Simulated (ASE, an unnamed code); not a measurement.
# Molecular dynamics of CuH12C6N2O8 (P-1) (116 atoms)

How do the atoms of CuH12C6N2O8 (P-1) (116 atoms) move, and what local order do they keep?

Program: the unnamed code. Level of theory: Kohn-Sham DFT, PBEsol, PAW (set soft_2), plane waves. Results are calculated unless marked as measured.

This is a report of a sequence of runs, with most program output left out.

## 1. The structure

The cell holds 116 atoms: 4 Cu, 48 H, 24 C, 8 N and 32 O. Cell: a = 9.641 Å, b = 13.089 Å, c = 8.709 Å, α = 87.4°, β = 88.6°, γ = 74.9°. It derives from CuH12C6N2O8 (P-1), repeated 2×2×1. CuH12C6N2O8, space group P-1, structure from the Crystallography Open Database, 2 x 2 x 1 conventional cells; positions as listed; bonds to H set to neutron lengths (C-H 1.089, N-H 1.015, O-H 0.983, B-H 1.19 Å) where the listed ones are shorter.

Before any run, some limits are plain. The functional has no dispersion term, which matters for the binding between molecules or layers. The main run has no spin polarisation, so moments on Cu can't form in it, and no Hubbard term.

## 2. Single point at the start

A single point comes first, to see the forces before anything moves.

input.yaml

```yaml
crystal:
  lattice:
    - [9.6408, 0.0, 0.0]
    - [3.40124, 12.63978, 0.0]
    - [0.2181, 0.3484, 8.6995]
  atoms:
    - { symbol: Cu, position: [0.0, 0.0, 0.0] }
    - { symbol: H, position: [0.28105, 0.43645, 0.2275] }
    - { symbol: H, position: [0.21895, 0.06355, 0.7725] }
    - { symbol: H, position: [0.31648, 0.10055, 0.48397] }
    - { symbol: H, position: [0.18352, 0.39945, 0.51603] }
    - { symbol: H, position: [0.36472, 0.22096, 0.4404] }
    - { symbol: H, position: [0.13528, 0.27904, 0.5596] }
    - { symbol: H, position: [0.49403, 0.10918, 0.51849] }
    - { symbol: H, position: [0.00597, 0.39082, 0.48151] }
    - { symbol: H, position: [0.26233, 0.33917, 0.03612] }
    - { symbol: H, position: [0.23767, 0.16083, 0.96388] }
    - { symbol: H, position: [0.14743, 0.31999, 0.15955] }
    - { symbol: H, position: [0.35257, 0.18001, 0.84045] }
    - { symbol: C, position: [0.44665, 0.09965, 0.2845] }
    - { symbol: C, position: [0.05335, 0.40035, 0.7155] }
    - { symbol: C, position: [0.4025, 0.13495, 0.4424] }
    - { symbol: C, position: [0.0975, 0.36505, 0.5576] }
    - { symbol: C, position: [0.0472, 0.1501, 0.1904] }
    - { symbol: C, position: [0.4528, 0.3499, 0.8096] }
    - { symbol: "N", position: [0.4077, 0.02815, 0.21363] }
    - { symbol: "N", position: [0.0923, 0.47185, 0.78637] }
    - { symbol: O, position: [0.31825, 0.47925, 0.29803] }
    - { symbol: O, position: [0.18175, 0.02075, 0.70197] }
    - { symbol: O, position: [0.09075, 0.2197, 0.24723] }
    - { symbol: O, position: [0.40925, 0.2803, 0.75277] }
    - { symbol: O, position: [0.08005, 0.11485, 0.05499] }
    - { symbol: O, position: [0.41995, 0.38515, 0.94501] }
    - { symbol: O, position: [0.1978, 0.37215, 0.11946] }
    - { symbol: O, position: [0.3022, 0.12785, 0.88054] }
    - { symbol: Cu, position: [0.0, 0.5, 0.0] }
    - { symbol: H, position: [0.28105, 0.93645, 0.2275] }
    - { symbol: H, position: [0.21895, 0.56355, 0.7725] }
    - { symbol: H, position: [0.31648, 0.60055, 0.48397] }
    - { symbol: H, position: [0.18352, 0.89945, 0.51603] }
    - { symbol: H, position: [0.36472, 0.72096, 0.4404] }
    - { symbol: H, position: [0.13528, 0.77904, 0.5596] }
    - { symbol: H, position: [0.49403, 0.60918, 0.51849] }
    - { symbol: H, position: [0.00597, 0.89082, 0.48151] }
    - { symbol: H, position: [0.26233, 0.83917, 0.03612] }
    - { symbol: H, position: [0.23767, 0.66083, 0.96388] }
    - { symbol: H, position: [0.14743, 0.81999, 0.15955] }
    - { symbol: H, position: [0.35257, 0.68001, 0.84045] }
    - { symbol: C, position: [0.44665, 0.59965, 0.2845] }
    - { symbol: C, position: [0.05335, 0.90035, 0.7155] }
    - { symbol: C, position: [0.4025, 0.63495, 0.4424] }
    - { symbol: C, position: [0.0975, 0.86505, 0.5576] }
    - { symbol: C, position: [0.0472, 0.6501, 0.1904] }
    - { symbol: C, position: [0.4528, 0.8499, 0.8096] }
    - { symbol: "N", position: [0.4077, 0.52815, 0.21363] }
    - { symbol: "N", position: [0.0923, 0.97185, 0.78637] }
    - { symbol: O, position: [0.31825, 0.97925, 0.29803] }
    - { symbol: O, position: [0.18175, 0.52075, 0.70197] }
    - { symbol: O, position: [0.09075, 0.7197, 0.24723] }
    - { symbol: O, position: [0.40925, 0.7803, 0.75277] }
    - { symbol: O, position: [0.08005, 0.61485, 0.05499] }
    - { symbol: O, position: [0.41995, 0.88515, 0.94501] }
    - { symbol: O, position: [0.1978, 0.87215, 0.11946] }
    - { symbol: O, position: [0.3022, 0.62785, 0.88054] }
    - { symbol: Cu, position: [0.5, 0.0, 0.0] }
    - { symbol: H, position: [0.78105, 0.43645, 0.2275] }
    - { symbol: H, position: [0.71895, 0.06355, 0.7725] }
    - { symbol: H, position: [0.81648, 0.10055, 0.48397] }
    - { symbol: H, position: [0.68352, 0.39945, 0.51603] }
    - { symbol: H, position: [0.86472, 0.22096, 0.4404] }
    - { symbol: H, position: [0.63528, 0.27904, 0.5596] }
    - { symbol: H, position: [0.99403, 0.10918, 0.51849] }
    - { symbol: H, position: [0.50597, 0.39082, 0.48151] }
    - { symbol: H, position: [0.76233, 0.33917, 0.03612] }
    - { symbol: H, position: [0.73767, 0.16083, 0.96388] }
    - { symbol: H, position: [0.64743, 0.31999, 0.15955] }
    - { symbol: H, position: [0.85257, 0.18001, 0.84045] }
    - { symbol: C, position: [0.94665, 0.09965, 0.2845] }
    - { symbol: C, position: [0.55335, 0.40035, 0.7155] }
    - { symbol: C, position: [0.9025, 0.13495, 0.4424] }
    - { symbol: C, position: [0.5975, 0.36505, 0.5576] }
    - { symbol: C, position: [0.5472, 0.1501, 0.1904] }
    - { symbol: C, position: [0.9528, 0.3499, 0.8096] }
    - { symbol: "N", position: [0.9077, 0.02815, 0.21363] }
    [... 32 atom lines left out ...]
    - { symbol: O, position: [0.59075, 0.7197, 0.24723] }
    - { symbol: O, position: [0.90925, 0.7803, 0.75277] }
    - { symbol: O, position: [0.58005, 0.61485, 0.05499] }
    - { symbol: O, position: [0.91995, 0.88515, 0.94501] }
    - { symbol: O, position: [0.6978, 0.87215, 0.11946] }
    - { symbol: O, position: [0.8022, 0.62785, 0.88054] }
kpoints:
  mp_grid: { grid: [1, 1, 1] }
hamiltonian:
  xc: pbesol
scf:
  occupations: { method: fermi_dirac, width: 0.025 }
output:
  forces: true
```

Command:

```
dft run input.yaml --threads 4 --pin off --max-ram 15872MiB --backend cpu --events-out ev --progress --plain --runs-dir out
```

Wall time 9.2 s (4 threads of Intel Xeon Platinum 8375C at 2.90GHz (Ice Lake), shared host); peak memory 1.5 GiB; 33 s of CPU time.

Numbers from this run:

* free energy: -53986.1861 eV
* free energy per atom: -465.3982 eV/atom
* SCF cycles: 18
* r.m.s. force component: 0.4994 eV/Å
* longest force: 1.495 eV/Å
* Fermi energy: 2.494 eV

The r.m.s. force component of 0.50 eV/Å sets the starting point.

Length of the force by element:

```csv
element,coordination,atoms,mean length of the force (eV/Å),spread,least,most
C,all,24,1.01,0.151,0.839,1.20
Cu,all,4,0,0,0,0
H,all,48,0.662,0.376,0.320,1.40
N,all,8,0.948,0,0.948,0.948
O,all,32,0.760,0.510,0.169,1.49
```

## 3. Dynamics started at 400 K

A Nosé–Hoover thermostat steers the temperature while disturbing the dynamics little. The time step is 0.5 fs, short enough for the stretching of bonds to hydrogen.

input.yaml: that of step 2 with these lines changed.

```diff
@@ -15 +15,8 @@
   forces: true
+md:
+  timestep: 0.5
+  n_steps: 114
+  ensemble: nvt_nose_hoover
+  temperature: 400
+  initial_velocities: maxwell_boltzmann
+  seed: 7403
```

Elapsed: 12 min, on 4 threads; peak memory 1.6 GiB.

The program notes that it switched symmetry off.

Rows from the run:

```csv
time (fs),T (K),potential (meV/atom),conserved (meV/atom)
0.0,400,0.0,0.00
4.0,283,15.2,0.11
7.5,292,14.0,0.09
11.5,320,10.4,0.05
15.0,253,19.1,0.09
19.0,214,24.2,0.12
23.0,259,18.5,0.06
26.5,257,19.0,0.07
30.5,269,17.7,0.11
34.0,292,15.0,0.08
38.0,282,16.7,0.08
42.0,244,21.8,0.10
45.5,216,25.8,0.10
49.5,259,20.5,0.07
53.0,262,20.6,0.11
57.0,282,18.5,0.12
```

Mean square displacement from the first frame to the last: Cu 0.011 Å², H 0.21 Å², C 0.031 Å², N 0.019 Å², O 0.044 Å².

The mean square displacement by time lag:

```csv
time lag (fs),C (Å²),Cu (Å²),H (Å²),N (Å²),O (Å²)
0.5,1.3e-5,2.2e-6,1.8e-4,1.2e-5,1.1e-5
1.5,1.2e-4,1.9e-5,0.00156,1.1e-4,9.6e-5
2.5,3.1e-4,5.3e-5,0.00415,2.9e-4,2.6e-4
5.0,0.00117,2.0e-4,0.0141,0.00109,0.00102
6.0,0.00161,2.8e-4,0.0186,0.00152,0.00144
7.5,0.00235,4.3e-4,0.0256,0.00226,0.00218
8.5,0.00287,5.5e-4,0.0302,0.00280,0.00275
9.5,0.00340,6.7e-4,0.0349,0.00336,0.00336
12.0,0.00470,0.00103,0.0468,0.00481,0.00507
13.0,0.00521,0.00119,0.0516,0.00539,0.00582
14.5,0.00596,0.00144,0.0585,0.00623,0.00700
15.5,0.00646,0.00162,0.0625,0.00678,0.00784
16.5,0.00696,0.00181,0.0659,0.00730,0.00870
19.0,0.00825,0.00229,0.0719,0.00850,0.0110
20.0,0.00880,0.00250,0.0736,0.00896,0.0119
21.5,0.00967,0.00282,0.0760,0.00961,0.0134
22.5,0.0103,0.00304,0.0777,0.0100,0.0144
23.5,0.0109,0.00327,0.0797,0.0105,0.0155
26.0,0.0126,0.00388,0.0850,0.0115,0.0181
27.0,0.0134,0.00414,0.0870,0.0119,0.0192
28.5,0.0144,0.00455,0.0898,0.0126,0.0208
```

The drift taken off is the plain mean over atoms, not the centre of mass, so with hydrogen in the cell the heavy atoms' values at short lags are too large.

Over the second half of 57 fs the temperature averages 263 K with swings of 23 K r.m.s. The conserved energy stays within 0.13 meV/atom, peak to peak. From first frame to last H has the largest mean square displacement, 0.21 Å² at the end; the farthest move is 1.18 Å. The mean temperature of 263 K lies well off the 400 K of the input, so the thermostat hasn't yet brought the run to equilibrium. The run spans 0.06 ps, too short for its means to be equilibrium values.

## 4. Structure statistics late in the run

The g(r) is a mean over the second half.

Density 1.90 g/cm³, 9.139 Å³ an atom.

Mean of 16 frames. Pair distribution functions g(r), in bins of 0.2 Å:

```csv
r (Å),total,H-H,H-O,H-C,H-N,H-Cu,O-O
0.90,0.55,0.00,2.40,0.00,0.00,0.00,0.00
1.10,2.16,0.00,3.93,7.26,0.00,0.00,0.00
1.30,1.25,0.00,0.34,0.00,0.00,0.00,0.00
1.50,0.69,0.15,0.90,0.00,0.00,0.00,0.00
1.70,0.67,2.79,0.84,0.00,0.00,0.00,0.00
1.90,0.61,1.70,0.37,0.01,1.70,0.00,0.00
2.10,0.65,0.78,0.12,1.82,0.57,0.00,0.14
2.30,0.55,0.35,0.33,0.17,0.00,0.00,1.18
2.50,0.73,0.24,0.64,0.42,0.58,0.06,1.48
2.70,0.82,0.62,0.77,0.99,1.46,1.34,1.21
2.90,0.87,0.92,1.18,0.66,1.06,2.71,0.38
3.10,1.04,1.12,1.08,0.95,1.69,2.96,0.97
3.30,1.11,1.16,1.31,0.81,1.92,1.90,1.54
3.50,1.31,1.16,1.42,1.50,0.69,0.43,1.15
3.70,1.24,0.85,1.28,1.69,0.97,0.03,1.12
3.90,1.17,0.82,1.12,1.57,1.27,0.08,2.10
4.10,1.06,0.77,0.94,1.81,1.69,0.34,1.06
4.30,0.98,0.88,0.90,1.56,1.14,0.66,0.31
4.50,0.89,0.91,1.01,0.96,0.67,0.87,0.84
4.70,1.17,1.42,0.91,0.92,0.84,2.47,1.45
4.90,1.02,1.21,0.76,0.89,1.03,1.72,1.07
5.10,0.95,0.90,0.96,0.96,1.04,0.88,0.75
5.30,0.85,1.02,0.87,0.79,0.79,0.45,0.83
5.50,0.98,1.10,0.97,0.81,0.60,0.94,0.96
5.70,0.88,1.01,1.00,0.76,0.79,1.19,0.53
5.90,0.81,0.83,0.94,0.69,1.38,0.90,0.71
6.10,0.85,0.90,1.04,0.70,1.19,0.58,0.85
6.30,1.06,1.05,1.18,0.79,0.94,0.88,1.33
```

[end of part 1 of 3]

[Logs are printed without paths, hosts, clocks, repeated set-up lines and the standing remarks that a program may print on its own settings, such as how far it seeks lower states.]

[Hosts, paths, dates, database ids (printed as entryN), source tags and the programs' standing remarks are cut or masked in the printed files.]
